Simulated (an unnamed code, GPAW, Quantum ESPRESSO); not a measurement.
# Bands by layer and vacuum level of monolayer ZrBr

How far below the vacuum do the levels of monolayer ZrBr lie, and where along the normal do they sit?

Calculated with the unnamed code, Quantum ESPRESSO 7.5 and GPAW 26.7.0; DFT, LDA, plane-wave PAW, default files, scalar-relativistic, in the first sound run; inputs show where later runs differ.

## 1. Set-up

Symmetry: P-3m1, No. 164, trigonal system. The conventional cell has a = 3.454 Å, b = 3.454 Å, c = 9.989 Å, α = 90.00°, β = 90.00°, γ = 120.00°. Zr has 3 Br at 2.78 Å nearest. Nearest to Br lie 3 Zr at 2.78 Å. Farther neighbours and most contacts between anions are not listed.

Structure file:

```cif
data_structure
_symmetry_space_group_name_H-M 'P-3m1'
_symmetry_Int_Tables_number 164
_cell_length_a 3.4544
_cell_length_b 3.4544
_cell_length_c 9.9889
_cell_angle_alpha 90.000
_cell_angle_beta 90.000
_cell_angle_gamma 120.000
_cell_volume 103.23
loop_
_atom_site_label
_atom_site_type_symbol
_atom_site_symmetry_multiplicity
_atom_site_Wyckoff_symbol
_atom_site_fract_x
_atom_site_fract_y
_atom_site_fract_z
_atom_site_occupancy
Zr1 Zr 2 d 0.33333 0.66667 0.37652 1
Br1 Br 2 d 0.33333 0.66667 0.81742 1
```

## 2. The crystal that the slab is cut from

The crystal itself, as given and without relaxation, is the reference for what the surface changes.

File input.yaml:

```yaml
crystal:
  lattice:
    - [3.4543871541, 0.0, 0.0]
    - [-1.7271935771, 2.99158703, 0.0]
    - [0.0, 0.0, 9.98886383]
  atoms:
    - { symbol: Zr, position: [0.3333333333, 0.6666666667, 0.3765173] }
    - { symbol: Zr, position: [0.6666666667, 0.3333333333, 0.6234827] }
    - { symbol: Br, position: [0.3333333333, 0.6666666667, 0.81741851] }
    - { symbol: Br, position: [0.6666666667, 0.3333333333, 0.18258149] }
kpoints:
  mp_grid: { grid: [12, 12, 4] }
scf:
  occupations: { method: fermi_dirac, width: 0.05 }
  n_extra_bands: 12
hamiltonian:
  xc: lda
  pseudopotentials: { kind: paw }
output:
  forces: true
  stress: true
  efg: { contact_densities: true }
  dos:
    projected: true
    de: 0.05
    e_range: [-30, 12]
    nscf_kmesh: { grid: [18, 18, 6] }
```

Run with:

```
dft run input.yaml --threads 8 --pin off --max-ram 14336MiB --backend cpu --events-out ev --progress --plain --runs-dir out
```

Numbers of over 12 decimals in the logs are rounded to 6 here.

Log:

```text
scf.n_extra_bands = 12 over 19 filled bands (N_el = 38.0): the run solves 31 bands
Zr: output.efg is read without spin–orbit coupling, which moves field gradients at and beside such atoms by some per cent and up to a factor of two; PAW files take it under magnetization.noncollinear and magnetization.spin_orbit
Engine: dft, aarch64-unknown-linux-gnu
Pseudopotentials: kind: paw
Pseudopotential: Zr, paw, valence charge 12, recommended cutoff 420 eV (normal), Zr.paw
Pseudopotential: Br, paw, valence charge 7, recommended cutoff 420 eV (normal), Br.paw
Functional definition: SPW92
  exchange = slater_x
  correlation = pw_c
Crystal: 4 atoms, lattice volume = 103.226 Å³
Basis set: ecut = 420 eV, 2025 PW (Γ)
Bands: 31, of which v1, the nominal top of the filled ones, is band 19 counted from 1 (18 counted from 0)
Symmetry: 12 space group operations
Space group: P-3m1 (ITA 164), of the structure as read, at distance tolerance 4.7e-5 Å
k-points: 69 of 576
Non-local potential: Zr, projectors of the file, l = 0: 3, l = 1: 2, l = 2: 2, l = 3: 2
Non-local potential: Br, projectors of the file, l = 0: 2, l = 1: 2, l = 2: 2
PAW form: soft (Blöchl's): semilocal exchange-correlation on the pseudo side does not see the compensation charge
PAW frozen core: Zr, regenerated for the run's functional, and the local potential with it (the file was generated under x = pbe(κ = 0.804, μ = 0.219515), c = pbe(β = 0.066725))
PAW frozen core: Br, regenerated for the run's functional, and the local potential with it (the file was generated under x = pbe(κ = 0.804, μ = 0.219515), c = pbe(β = 0.066725))
PAW one-centre angular grid: Zr, 590 points (default); XC on 64 Gauss nodes
PAW one-centre angular grid: Br, 110 points (default); XC on 64 Gauss nodes
Initial density: superposition of atomic densities (neutral atoms: chi_scale 0, normalization atom), corrected by the library's trained network
Initial wavefunctions: pseudopotential atomic-orbital guess
Functional: x = slater, c = lda
SCF iter   1: F=—  HF=-13546.541105 eV  |F-HF|=—  |Δ(HF+E_count)|=         —  Δρ=5.62e-3  dr2=5.24e-2  ethr=1.77e-3  ⟨swp⟩=6.1  Hψ=10345  notcnv=0  defer=94
preconditioner: auto → LDOS  [metal: Δε(μ)=0.019 eV  Ē_g=9.715 eV  σ=0.050 eV  W_gap=0.10  n_scr=24 (ndim 8)  ℏωp=17.1 eV  f_vac=0.056  D(μ)=2.81/eV (n_scr^D=24)  β→1.0]
SCF iter   2: F=—  HF=-13546.543805 eV  |F-HF|=—  |Δ(HF+E_count)|=   2.70e-3  Δρ=3.05e-3  dr2=4.60e-2  ethr=1.38e-4  ⟨swp⟩=2.1  Hψ=3720  notcnv=0  defer=250
SCF iter   3: F=—  HF=-13546.536343 eV  |F-HF|=—  |Δ(HF+E_count)|=   7.46e-3  Δρ=1.02e-3  dr2=4.76e-3  ethr=1.21e-4  ⟨swp⟩=2.0  Hψ=3064  notcnv=0  defer=250
SCF iter   4: F=—  HF=-13546.535596 eV  |F-HF|=—  |Δ(HF+E_count)|=   7.48e-4  Δρ=2.87e-4  dr2=1.80e-4  ethr=1.25e-5  ⟨swp⟩=2.0  Hψ=2320  notcnv=0  defer=250
SCF iter   5: F=—  HF=-13546.535581 eV  |F-HF|=—  |Δ(HF+E_count)|=   1.45e-5  Δρ=9.95e-5  dr2=1.36e-5  ethr=4.75e-7  ⟨swp⟩=2.2  Hψ=2536  notcnv=0  defer=250
SCF iter   6: F=—  HF=-13546.535581 eV  |F-HF|=—  |Δ(HF+E_count)|=   1.22e-7  Δρ=2.26e-5  dr2=3.74e-7  ethr=3.58e-8  ⟨swp⟩=2.1  Hψ=2629  notcnv=0  defer=250
SCF iter   7: F=-13546.535581 eV  HF=-13546.535581 eV  |F-HF|=7.10e-9  |Δ(HF+E_count)|=   1.59e-7  Δρ=5.39e-6  dr2=3.02e-8  ethr=2.63e-10  ⟨swp⟩=11.1  Hψ=10493  notcnv=0
SCF 1 converged in 7 iterations: F = -13546.535581 eV  dr2 = 3.02e-8
  greatest PAW one-centre occupation: 0.997 electrons in one spin orbital (limit 2), on the Zr atom at site 1 (counted from 0), in its partial waves of l = 0
NSCF: frozen V_eff on 202 k-points
SCF converged after 7 iterations
Free energy (F): -13546.535581 eV
Harris-Foulkes:  -13546.535581 eV  (|F-HF|=7.10e-9)
Internal energy: -13546.513896 eV  (E = F + TS)
E sigma→0 (E₀):  -13546.524738 eV
Entropy (-TS):   -0.021685 eV (-5.421 meV/atom)
Fermi energy:    9.170785 eV
--- Per-component energies (eV) ---
  E_band       = -302.528561
  E_kinetic    = 932.432480
  E_local      = -2765.618981  (includes V_loc(G=0)·N_el)
  E_nonlocal   = 312.071691
  E_hartree    = 1000.114633
  E_xc         = -842.841353
  E_vxc        = -590.219906  (∫ρ·V_xc dr)
  E_paw        = -10019.809178  (= ΣΔE_a)
  E_vpaw       = -191.420552  (= ΣTr[D̂ρ^β])
  E_aug_tail   = 0.000046  (compensation charges beyond the density's cutoff)
  E_ewald      = -2164.017058
  E_core_change = 1.153824  (= ΣΔE_core)
  E_smearing   = -0.021685  (= −TS)
  E_closure    = -0.000000  (closes the sum)
  Σ components = -13546.535581   (vs F -13546.535581, Δ=0.00e0)
--- Forces (eV/Å), atoms counted from 1 ---
  atom   1  Zr     0.00000000     0.00000000    -0.18256266
  atom   2  Zr    -0.00000000    -0.00000000     0.18256266
  atom   3  Br    -0.00000000    -0.00000000    -0.44158047
  atom   4  Br     0.00000000     0.00000000     0.44158047
  max |Σ_I F_I| component: 1.85e-17 eV/Å
--- Stress (GPa, compression-positive) ---
       -5.076224      -0.000000      -0.000000
       -0.000000      -5.076224      -0.000000
       -0.000000      -0.000000      -4.657847
  P = ⅓ Tr σ = -4.9368 GPa (-49.368 kbar)
--- PAW observables at the nuclei: V_zz in 10²¹ V/m², potentials from the cell's mean, atoms counted from 1 ---
  atom   1  Zr V_zz =    -4.209853   η = 0.0000   by run symmetry: allowed
            electrostatic potential = -5923.580928 V   contact ρ = 488378.258910 e/Å³
  atom   2  Zr V_zz =    -4.209853   η = 0.0000   by run symmetry: allowed
            electrostatic potential = -5923.580928 V   contact ρ = 488378.258910 e/Å³
  atom   3  Br V_zz =    +5.591973   η = 0.0000   by run symmetry: allowed
            electrostatic potential = -4910.265294 V   contact ρ = 291867.173216 e/Å³
  atom   4  Br V_zz =    +5.591973   η = 0.0000   by run symmetry: allowed
            electrostatic potential = -4910.265294 V   contact ρ = 291867.173216 e/Å³
--- Band table (eV; the first three rows and the last of 69) ---
  k-point 0: bands = [... 15 lower, 6.4017, 6.6687, 7.8283, 9.7387, 9.7387, 9.9098, 10.1414, 10.1414, ... 8 higher]
  k-point 1: bands = [... 15 lower, 6.4197, 6.8752, 7.6997, 9.7402, 9.7402, 9.9226, 10.1328, 10.1328, ... 8 higher]
  k-point 2: bands = [... 15 lower, 6.4321, 7.2081, 7.4388, 9.7417, 9.7417, 9.9365, 10.1242, 10.1242, ... 8 higher]
  k-point 68: bands = [... 15 lower, 4.5558, 7.8395, 8.4452, 8.4452, 10.0299, 10.0672, 11.9903, 12.2206, ... 8 higher]
```

It took 8.7 s on 8 threads of Arm Neoverse N1, shared host; peak memory 0.63 GiB; 61 s of CPU time.

Numbers from this step:

| Item | Value |
| --- | --- |
| free energy | -13546.5356 eV |
| energy at zero smearing | -13546.5247 eV |
| smearing term TS | 0.02169 eV |
| Fermi energy | 9.171 eV |
| symmetry operations | 12 |
| pressure | -4.937 GPa |
| zero of energy | Fermi level |
| share of occupied states in no projected shell | 0.0074 of the occupied states in the window |
| DOS at the Fermi level | 3.563 states/eV/cell |

Maxima picked by a test of local sharpness, so broad peaks and shoulders can be missing; peaks within 0.45 eV of a curve's cut are left out. Valence peaks, by row:

```csv
photon energy (eV),binding energy (eV),height (% of the maximum within 13 eV),main shell,its share (%)
21.2,4.8,87.58,Br 4p,81.49
21.2,3.7,59.35,Br 4p,80.88
21.2,1.05,100,Zr 4d,91.58
40.8,27.15,143.9,Zr 4p,99.53
40.8,16.25,8.406,Br 4s,45.51
40.8,4.8,45.61,Br 4p,60.84
40.8,3.7,31.04,Br 4p,60.13
40.8,1,100,Zr 4d,96.1
250,27.15,115.1,Zr 4p,99.09
250,16.25,39.15,Br 4s,88.5
250,4.8,72.64,Br 4p,73.11
250,3.7,48.15,Br 4p,74.18
250,1.05,100,Zr 4d,91.88
1487,27.15,226.1,Zr 4p,99.49
1487,16.25,60.9,Br 4s,91.99
1487,4.8,100,Br 4p,86.09
1487,3.7,65.67,Br 4p,88.18
1487,1.05,61.28,Zr 4d,78.54
5415,27.15,276.3,Zr 4p,99.41
5415,16.25,128.2,Br 4s,95.91
5415,4.8,100,Br 4p,85.9
5415,3.7,63.13,Br 4p,91.52
5415,1.3,32.58,Zr 4d,42.82
```

The spectra weight each projected shell by its atomic cross section (Dirac–Hartree–Slater) and angular factor, for unpolarised light with the analyser at 90° from the beam. Broadening, on top of any smearing of the DOS itself: a Gaussian of 0.45 eV and a Lorentzian of 0.1 eV plus 0.08 times the binding energy (full widths), Fermi edge at 300 K. Curves are cut 10 eV under the photon energy, above any shell that the free atom's threshold puts out of reach, or at the lower edge of the window: 11.2 eV at 21.2 eV, 28.9 eV at 40.8 eV, 28.9 eV at 250 eV, 28.9 eV at 1486.7 eV and 28.9 eV at 5414.7 eV. Dipole terms alone, which is rough above 3 keV; no background, satellites or final-state effects.

How the area divides among the shells (%):

```csv
shell,21.2 eV,40.8 eV,250 eV,1486.7 eV,5414.7 eV
Zr 5s,0.1,0.3,0.8,0.8,1.5
Zr 4p,0.0,61.8,45.6,58.5,58.1
Zr 4d,43.6,25.0,22.1,7.5,2.0
Br 4s,0.0,1.3,11.0,11.6,20.7
Br 4p,56.3,11.5,20.4,21.5,17.5
```

At the Fermi level the DOS is 3.56 states/eV a cell, and on the broadened curves Zr 4d holds 89 % of the total there.

## 3. Relaxation

System of this step: ZrBr. The cell holds 4 atoms: 2 Br and 2 Zr. Cell: a = 3.454 Å, b = 3.454 Å, c = 21.341 Å, α = 90.0°, β = 90.0°, γ = 120.0°. It derives from ZrBr. How the cell was made: sheets cut from a layered crystal; 1 sheet. Regions: L1, 1 atom (1 Br); L2, 1 atom (1 Zr); L3, 1 atom (1 Zr); rest, 1 atom (1 Br). Vacuum lies along c.

Levels and vacuum steps follow bond lengths, so the atoms are relaxed first. A dispersion term is on. Its parameters are those fitted for PBE, a rough choice beside LDA, which binds strongly by itself.

File input.yaml:

```yaml
crystal:
  lattice:
    - [3.454387154, 0.0, 0.0]
    - [-1.727193577, 2.99158703, 0.0]
    - [0.0, 0.0, 21.341300547]
  atoms:
    - { symbol: Br, position: [0.333333333, 0.666666667, 0.648568747] }
    - { symbol: Zr, position: [0.666666667, 0.333333333, 0.557796472] }
    - { symbol: Zr, position: [0.333333333, 0.666666667, 0.442203528] }
    - { symbol: Br, position: [0.666666667, 0.333333333, 0.351431253] }
kpoints:
  mp_grid: { grid: [12, 12, 1] }
scf:
  occupations: { method: fermi_dirac, width: 0.05 }
  n_extra_bands: 8
hamiltonian:
  xc: lda
  pseudopotentials: { kind: paw }
  dispersion: d3bj
output:
  forces: true
  write_potential: true
  volumetric_format: []
relax:
  f_tol: 0.03
  max_steps: 45
```

Log:

```text
Warning: the engine holds no damping parameters fitted to this dispersion correction and functional, so the run takes those fitted to pbe (hamiltonian.dispersion, under Limitations)
[...]
Crystal: 4 atoms, lattice volume = 220.543 Å³
Basis set: ecut = 420 eV, 4271 PW (Γ)
Bands: 27, of which v1, the nominal top of the filled ones, is band 19 counted from 1 (18 counted from 0)
Symmetry: 12 space group operations
[...]
k-points: 19 of 144
[...]
SCF iter   1: F=—  HF=-13547.759633 eV  |F-HF|=—  |Δ(HF+E_count)|=         —  Δρ=4.03e-3  dr2=1.04e-1  ethr=1.77e-3  ⟨swp⟩=6.9  Hψ=2792  notcnv=0  defer=8
[...]
SCF iter   6: F=-13547.750258 eV  HF=-13547.750257 eV  |F-HF|=5.62e-7  |Δ(HF+E_count)|=   4.96e-6  Δρ=2.12e-5  dr2=7.41e-7  ethr=3.41e-8  ⟨swp⟩=10.1  Hψ=4194  notcnv=0
SCF 1 converged in 6 iterations: F = -13547.750258 eV  dr2 = 7.41e-7
[...]
relax step   1: F+E_penalty+E_count = -13547.75025802 eV  Δ(F+E_penalty+E_count) = +0.000e0 eV  max|allowed force component| = 6.024e-1 eV/Å  Δτ_max = 0.0000 Å  (6 SCF iters, dr2 threshold 2.25e-5 eV, accepted)
[...]
iter 1 solved again at ethr=7.34e-4 eV; its pass at ethr=3.10e-3 eV (dr2=2.79e-1 eV) is discarded
SCF iter   1: F=—  HF=-13547.791617 eV  |F-HF|=—  |Δ(HF+E_count)|=         —  Δρ=6.66e-3  dr2=3.09e-1  ethr=7.34e-4  ⟨swp⟩=1.1  Hψ=2714  notcnv=0  defer=11
eigensolver tolerance schedule calibrated: the retry pair's looser diagonalisation under-reported the residual by θ = 0.10 (0.16/decade); ethr = c·dr2/N_el runs at the constant in force after the calibration composes with the one it found (an armed cap, an earlier calibration), c = 4.0e-2
[...]
SCF iter   2: F=—  HF=-13547.786469 eV  |F-HF|=—  |Δ(HF+E_count)|=   5.15e-3  Δρ=5.14e-3  dr2=2.52e-1  ethr=3.29e-4  ⟨swp⟩=3.9  Hψ=1044  notcnv=0  defer=17
[...]
SCF iter   5: F=-13547.739855 eV  HF=-13547.739853 eV  |F-HF|=1.99e-6  |Δ(HF+E_count)|=   4.02e-6  Δρ=8.14e-5  dr2=1.38e-5  ethr=2.41e-8  ⟨swp⟩=10.9  Hψ=4809  notcnv=0
SCF 2 converged in 5 iterations: F = -13547.739855 eV  dr2 = 1.38e-5
relax step   2: F+E_penalty+E_count = -13547.73985481 eV  Δ(F+E_penalty+E_count) = +1.040e-2 eV  max|allowed force component| = 6.497e-1 eV/Å  Δτ_max = 0.1995 Å  (5 SCF iters, dr2 threshold 2.27e-5 eV, rejected (line search))
SCF iter   1: F=—  HF=-13547.823722 eV  |F-HF|=—  |Δ(HF+E_count)|=         —  Δρ=3.66e-3  dr2=7.71e-2  ethr=2.54e-3  ⟨swp⟩=4.8  Hψ=1514  notcnv=0  defer=17
[...]
SCF iter   7: F=-13547.810772 eV  HF=-13547.810772 eV  |F-HF|=5.66e-8  |Δ(HF+E_count)|=   3.43e-7  Δρ=2.87e-6  dr2=1.22e-8  ethr=2.63e-10  ⟨swp⟩=11.0  Hψ=3642  notcnv=0
SCF 3 converged in 7 iterations: F = -13547.810772 eV  dr2 = 1.22e-8
relax step   3: F+E_penalty+E_count = -13547.81077219 eV  Δ(F+E_penalty+E_count) = -6.051e-2 eV  max|allowed force component| = 5.595e-2 eV/Å  Δτ_max = 0.0952 Å  (7 SCF iters, accepted)
SCF iter   1: F=—  HF=-13547.811494 eV  |F-HF|=—  |Δ(HF+E_count)|=         —  Δρ=3.14e-4  dr2=7.04e-4  ethr=1.45e-5  ⟨swp⟩=2.5  Hψ=1130  notcnv=0  defer=21
[...]
SCF iter   5: F=-13547.811354 eV  HF=-13547.811354 eV  |F-HF|=4.41e-8  |Δ(HF+E_count)|=   1.19e-7  Δρ=4.54e-6  dr2=5.73e-8  ethr=2.63e-10  ⟨swp⟩=11.0  Hψ=3744  notcnv=0
SCF 4 converged in 5 iterations: F = -13547.811354 eV  dr2 = 5.73e-8
relax step   4: F+E_penalty+E_count = -13547.81135424 eV  Δ(F+E_penalty+E_count) = -5.820e-4 eV  max|allowed force component| = 2.369e-3 eV/Å  Δτ_max = 0.0097 Å  (5 SCF iters, accepted)
NSCF: frozen V_eff on 19 k-points
the band table was solved once a step of the walk had ended and its energy, with any forces and stress, was formed, with the checks that follow a solve (3214 applications of the Hamiltonian). They found nothing against the state; the energy, forces and stress were not computed again (output.eigenvalues in the input reference)
WARN: The output density's exchange-correlation potential varies sharply where the density is thin. Do not read a vacuum level from v_tot or v_xc, or from such a field of the output density. On a cell that repeats whose density bears no net charge and no dipole along the vacuum's axis use v_es (v_loc + v_h of the components); under efield.dipole_correction with no amplitude use v_es + v_field, which holds any externa [...]
SCF converged after 5 iterations
Free energy (F): -13547.811354 eV
[...]
Internal energy: -13547.790328 eV  (E = F + TS)
E sigma→0 (E₀):  -13547.800841 eV
Entropy (-TS):   -0.021026 eV (-5.257 meV/atom)
Fermi energy:    2.029892 eV
[...]
--- Forces (eV/Å), atoms counted from 1 ---
  atom   1  Br    -0.00000000     0.00000000    -0.00236868
  atom   2  Zr     0.00000000     0.00000000     0.00009729
  atom   3  Zr    -0.00000000    -0.00000000    -0.00009729
  atom   4  Br     0.00000000    -0.00000000     0.00236868
  max |Σ_I F_I| component: 9.25e-18 eV/Å
--- Band table (eV; the first three rows and the last of 19) ---
  k-point 0: bands = [... 15 lower, -0.9923, -0.0664, 0.5774, 2.5135, 2.5135, 2.9265, 3.0427, 3.0427, ... 4 higher]
  k-point 1: bands = [... 15 lower, -1.0539, 0.0723, 0.6500, 2.3603, 2.5449, 2.6058, 3.1612, 3.2724, ... 4 higher]
  k-point 2: bands = [... 15 lower, -1.2233, 0.1723, 0.8308, 2.0334, 2.1956, 2.6919, 3.4920, 3.5012, ... 4 higher]
  k-point 18: bands = [... 15 lower, -2.7360, 0.6473, 1.3436, 1.3436, 2.9381, 3.0232, 5.1225, 5.1225, ... 4 higher]
--- Relaxed structure (4 steps of the walk, 3 accepted, 0 SCFs on fresh bases) ---
  F+E_penalty+E_count = -13547.81135424 eV   max|allowed force component| = 2.369e-3 eV/Å
  atoms:
    - { symbol: Br, position: [0.333333, 0.666667, 0.643654] }
    - { symbol: Zr, position: [0.666667, 0.333333, 0.556315] }
    - { symbol: Zr, position: [0.333333, 0.666667, 0.443685] }
    - { symbol: Br, position: [0.666667, 0.333333, 0.356346] }
```

Elapsed: 5.4 s, on 8 threads; peak memory 0.67 GiB; 37 s of CPU time.

The steps of the relaxation:

```csv
step,energy less that of the first step (eV),largest force component (eV/Å)
1,0.0000,0.6024
2,0.0104,0.6497
3,-0.0605,0.0560
4,-0.0611,0.0024
```

Relaxation step 2 was tried and not accepted.

The run keeps the 12 symmetry operations that it works with, so distortions that break them were not tested.

The atoms that moved most (Å):

```csv
atom,dx,dy,dz,length
Br1,0.000,0.000,-0.105,0.105
Br4,0.000,0.000,0.105,0.105
Zr3,0.000,0.000,0.032,0.032
Zr2,0.000,0.000,-0.032,0.032
```

The relaxed structure:

```xyz
4
Lattice="3.4544 0.0000 0.0000 -1.7272 2.9916 0.0000 0.0000 0.0000 21.3413" Properties=species:S:1:pos:R:3
Br    0.0000    1.9944   13.7364
Zr    1.7272    0.9972   11.8725
Zr    0.0000    1.9944    9.4688
Br    1.7272    0.9972    7.6049
```

This step gave:

```
free energy               : -13547.8114 eV
energy at zero smearing   : -13547.8008 eV
smearing term TS          : 0.02103 eV
Fermi energy              : 2.030 eV
work function, upper face : 4.288 eV
work function, lower face : 4.288 eV
```

The relaxation ends 15 meV an atom lower, with a largest force component of 0.0024 eV/Å.

[end of part 1 of 6]

[Logs are printed without paths, hosts, clocks, repeated set-up lines and the standing remarks that a program may print on its own settings, such as how far it seeks lower states.]

[Hosts, paths, dates, database ids (printed as entryN), source tags and the programs' standing remarks are cut or masked in the printed files.]

[Maps of the electrostatic potential energy from the unnamed code leave out the sawtooth potential of an applied field or a dipole correction, so their vacuum need not be flat; work functions include it.]
